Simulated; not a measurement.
# Bands, cutoff and cost in G0W0 for B2O3 (P3_121), part 2 of 2

Aim: see how the G0W0 gap of B2O3 (P3_121) on LDA moves with empty bands and screening cutoff, and what each rung costs.

G0W0 on LDA, plane waves, PAW; PAW set soft_1. Known limits of the many-body steps: not at the basis limit; coarse k mesh.

So far. Step 4 (744 empty bands, screening to 180 eV): Against the run with 6×6×2 mesh, 346 empty bands, screening to 108 eV, PAW set soft_1 files, the gap moves by +0.10 eV.

**5. Changing the frequency model: 6×6×2 mesh, 346 empty bands, screening to 108 eV, plasmon pole, PAW set soft_1 files**

A plasmon pole stands in for the full frequency dependence of the screening; this run shows what that costs in accuracy. Bands and cutoff differ from the step before, so it is read against an earlier run that matches them.

input.yaml

```yaml
crystal:
  lattice:
    - [4.3358, 0.0, 0.0]
    - [-2.1679, 3.7549129457, 0.0]
    - [0.0, 0.0, 8.3397]
  atoms:
    - { symbol: B, position: [0.3954, 0.2299, 0.2244] }
    - { symbol: B, position: [0.7701, 0.1655, 0.5577333333] }
    - { symbol: B, position: [0.8345, 0.6046, 0.8910666667] }
    - { symbol: B, position: [0.2299, 0.3954, 0.7756] }
    - { symbol: B, position: [0.1655, 0.7701, 0.4422666667] }
    - { symbol: B, position: [0.6046, 0.8345, 0.1089333333] }
    - { symbol: O, position: [0.6009, 0.1477, 0.1282] }
    - { symbol: O, position: [0.8523, 0.4532, 0.4615333333] }
    - { symbol: O, position: [0.5468, 0.3991, 0.7948666667] }
    - { symbol: O, position: [0.1477, 0.6009, 0.8718] }
    - { symbol: O, position: [0.4532, 0.8523, 0.5384666667] }
    - { symbol: O, position: [0.3991, 0.5468, 0.2051333333] }
    - { symbol: O, position: [0.1607, 0.0, 0.3333333333] }
    - { symbol: O, position: [0.0, 0.1607, 0.6666666667] }
    - { symbol: O, position: [0.8393, 0.8393, 0.0] }
kpoints:
  mp_grid: { grid: [6, 6, 2] }
hamiltonian:
  xc: lda
  pseudopotentials: { kind: paw, paw: { folder: soft_1 }, xc_functional: pbe }
scf:
  occupations: { method: fixed }
gw:
  n_empty_bands: 346
  ecut_chi: 108
  qp_bands: [v4, c4]
  qp_kpoints: band_edges
  screening: { model: godby_needs }
```

Launch:

```sh
$ dft run input.yaml --threads 3 --pin off --max-ram 92160MiB --backend cuda --events-out ev --progress --plain --runs-dir out --devices 1 --max-vram 13GiB
```

Numbers of over 12 decimals in the logs are rounded to 6 here.

The program printed:

```text
GPUs: using 1 of 1 available (devices: 1).
[...]
GPU FFT provider: cuFFT
GPU libraries: cuBLAS 13.8.2, cuFFT 12.4.0, cuSOLVER 12.3.4
Crystal: 15 atoms, lattice volume = 135.775 Å³
Basis set: ecut = 420 eV, 2685 PW (Γ)
Bands: 51, of which v1, the nominal top of the filled ones, is band 36 counted from 1 (35 counted from 0)
Symmetry: 6 space group operations
[...]
k-points: 14 of 72 (time reversal used)
[...]
0    40      9.6839    -7.6514    -3.9286   -12.9217  0.8619    11.0326    11.0256  root
[...]
13    37      9.3718    -7.7294    -4.3280   -13.9666  0.8436    11.2962    11.2810  root
    13    38     10.3267    -8.0874    -4.5995   -14.7499  0.8372    12.4090    12.3897  root
    13    39     10.3267    -8.0874    -4.5995   -14.7499  0.8372    12.4090    12.3897  root
    13    40     11.4324    -9.0196    -4.5842   -15.7545  0.8325    13.6061    13.5832  root
[key lines of the parts left out:]
SCF converged after 9 iterations
Free energy (F): -5909.901060 eV
Fermi energy:    2.345244 eV
```

Wall time 57 s (1 × NVIDIA H100 80GB HBM3 (shared by 6 runs) with 3 threads of AMD EPYC 7R13 (Zen 3), shared host); peak memory 2.8 GiB.

This step gave:

```yaml
bands_summed: 382
plasmon_pole_fit_frequency: 27.04 eV
rpa_eps_infinity_on_this_mesh_eigenvalues: 2.778, 2.838, 2.838
plane_waves_in_the_screening_matrix: 339
g0w0_gap_on_the_mesh: 9.357 eV
k_of_the_valence_top: 0.1667, 0.3333, -0.5
k_of_the_conduction_bottom: 0, 0, -0.5
starting_gap_on_the_mesh: 6.330 eV
least_direct_g0w0_gap_on_the_computed_points: 9.636 eV
```

Against the run with 6×6×2 mesh, 346 empty bands, screening to 108 eV, PAW set soft_1 files, the gap moves by +0.03 eV.

**6. Changing the files: 6×6×2 mesh, 346 empty bands, screening to 108 eV, hard PAW files**

Other atomic data (hard PAW) test the pseudisation: the cutoff goes from 420 to 930 eV, with the same valence electrons.

This step: G0W0 on LDA, plane waves, PAW.

input.yaml: that of step 5 with these lines changed.

```diff
@@ -25,3 +25,3 @@
   xc: lda
-  pseudopotentials: { kind: paw, paw: { folder: soft_1 }, xc_functional: pbe }
+  pseudopotentials: { kind: paw, source: dft }
 scf:
@@ -33,2 +33,2 @@
   qp_kpoints: band_edges
-  screening: { model: godby_needs }
+  screening: { model: contour_deformation }
```

The program printed:

```text
GPUs: using 1 of 1 available (devices: 1).
[...]
GPU FFT provider: cuFFT
GPU libraries: cuBLAS 13.8.2, cuFFT 12.4.0, cuSOLVER 12.3.4
Crystal: 15 atoms, lattice volume = 135.775 Å³
Basis set: ecut = 930 eV, 8741 PW (Γ)
Bands: 51, of which v1, the nominal top of the filled ones, is band 36 counted from 1 (35 counted from 0)
Symmetry: 6 space group operations
[...]
k-points: 14 of 72 (time reversal used)
[...]
0    40      9.7024    -7.6373    -3.9387   -12.9084  0.8540    11.0462    11.0349  root
[...]
13    37      9.3838    -7.7144    -4.3930   -13.9397  0.8309    11.2435    11.2161  root
    13    38     10.3436    -8.0730    -4.6886   -14.7214  0.8215    12.3400    12.3034  root
    13    39     10.3436    -8.0730    -4.6886   -14.7214  0.8215    12.3400    12.3034  root
    13    40     11.4504    -8.9995    -4.6968   -15.7224  0.8140    13.5213    13.4765  root
[key lines of the parts left out:]
SCF converged after 9 iterations
Free energy (F): -5909.760825 eV
Fermi energy:    2.360985 eV
```

The job ended after 81 s (1 × NVIDIA H100 80GB HBM3 (shared by 6 runs) with 3 threads; peak memory 2.3 GiB; 1.9 min of CPU time).

Numbers from this step:

- bands summed: 382
- RPA ε∞ on this mesh (eigenvalues): 2.779, 2.839, 2.839
- plane waves in the screening matrix: 339
- G0W0 gap on the mesh: 9.324 eV
- k of the valence top: 0.1667, 0.3333, -0.5
- k of the conduction bottom: 0, 0, -0.5
- starting gap on the mesh: 6.324 eV
- least direct G0W0 gap on the computed points: 9.596 eV

Against the run with 6×6×2 mesh, 346 empty bands, screening to 108 eV, PAW set soft_1 files, the gap moves by −0.004 eV.

**7. Convergence and cost**

Times are wall times on 1 × NVIDIA H100 80GB HBM3 (shared by 6 runs) with 3 threads of AMD EPYC 7R13 (Zen 3), shared host, good to a factor of about two.

```tsv
mesh	files	frequency	bands summed	cutoff (eV)	start (eV)	G0W0 (eV)	time	host memory (GiB)
6×6×2	PAW set soft_1	contour deformation	158	54	6.330	9.518	13 s	1.2
6×6×2	PAW set soft_1	contour deformation	382	108	6.330	9.328	25 s	1.7
6×6×2	PAW set soft_1	contour deformation	780	180	6.330	9.432	87 s	3.0
6×6×2	PAW set soft_1	plasmon pole	382	108	6.330	9.357	57 s	2.8
6×6×2	hard PAW	contour deformation	382	108	6.324	9.324	81 s	2.3
```

How the two edges are built up, in eV (the quasiparticle level is the starting level plus Σx plus Σc less Vxc):

```tsv
run	edge	start	Σx	Σc	Vxc	Z	QP
158 bands	valence top	2.35	-27.01	4.76	-21.25	0.80	1.34
158 bands	conduction bottom	8.67	-7.86	-3.84	-13.89	0.84	10.86
382 bands	valence top	2.35	-27.01	4.55	-21.25	0.79	1.13
382 bands	conduction bottom	8.67	-7.86	-4.24	-13.89	0.83	10.46
780 bands	valence top	2.35	-27.01	4.30	-21.25	0.79	0.88
780 bands	conduction bottom	8.67	-7.86	-4.39	-13.89	0.83	10.31
```

**8. Outcome**

```yaml
158_bands_54_ev: 9.518 eV
382_bands_108_ev: 9.328 eV
780_bands_180_ev: 9.432 eV
mesh_and_start: 6×6×2, LDA
```

**Reading.** From 158 to 780 bands the gap moves by −0.09 eV while the time grows 6.8-fold. Σc changes by −0.46 eV at the valence top and −0.55 eV at the conduction bottom, so the levels themselves move more than the gap between them. The gap turns back along the series, so no limit is drawn from it. The plasmon-pole model gives +0.03 eV against contour deformation, 1 % of the correction, and saved no time in this program. Hard PAW files move the gap by −0.004 eV at equal bands and cutoff, −0.01 eV of it in the start. The 6×6×2 mesh is coarse for this cell (its supercell is 17 Å along the shortest edge). The RPA ε∞ on it, from the LDA start, is 2.76 and 2.82; such meshes misread the long-range screening, most where the gap is narrow.

[Paths, hosts, dates, memory and timing lines, banners, echoed tables and standing remarks are left out of the program output.]

[Logs are printed without paths, hosts, clocks, repeated set-up lines and the standing remarks that a program may print on its own settings, such as how far it seeks lower states.]

[Runs of the session that timed out or met a known fault of the program may be left out.]

[Cells called generated may have been cut or substituted from an entry of the Crystallography Open Database or the Materials Project.]

[Hosts, paths, dates, database ids (printed as entryN), source tags and the programs' standing remarks are cut or masked in the printed files.]
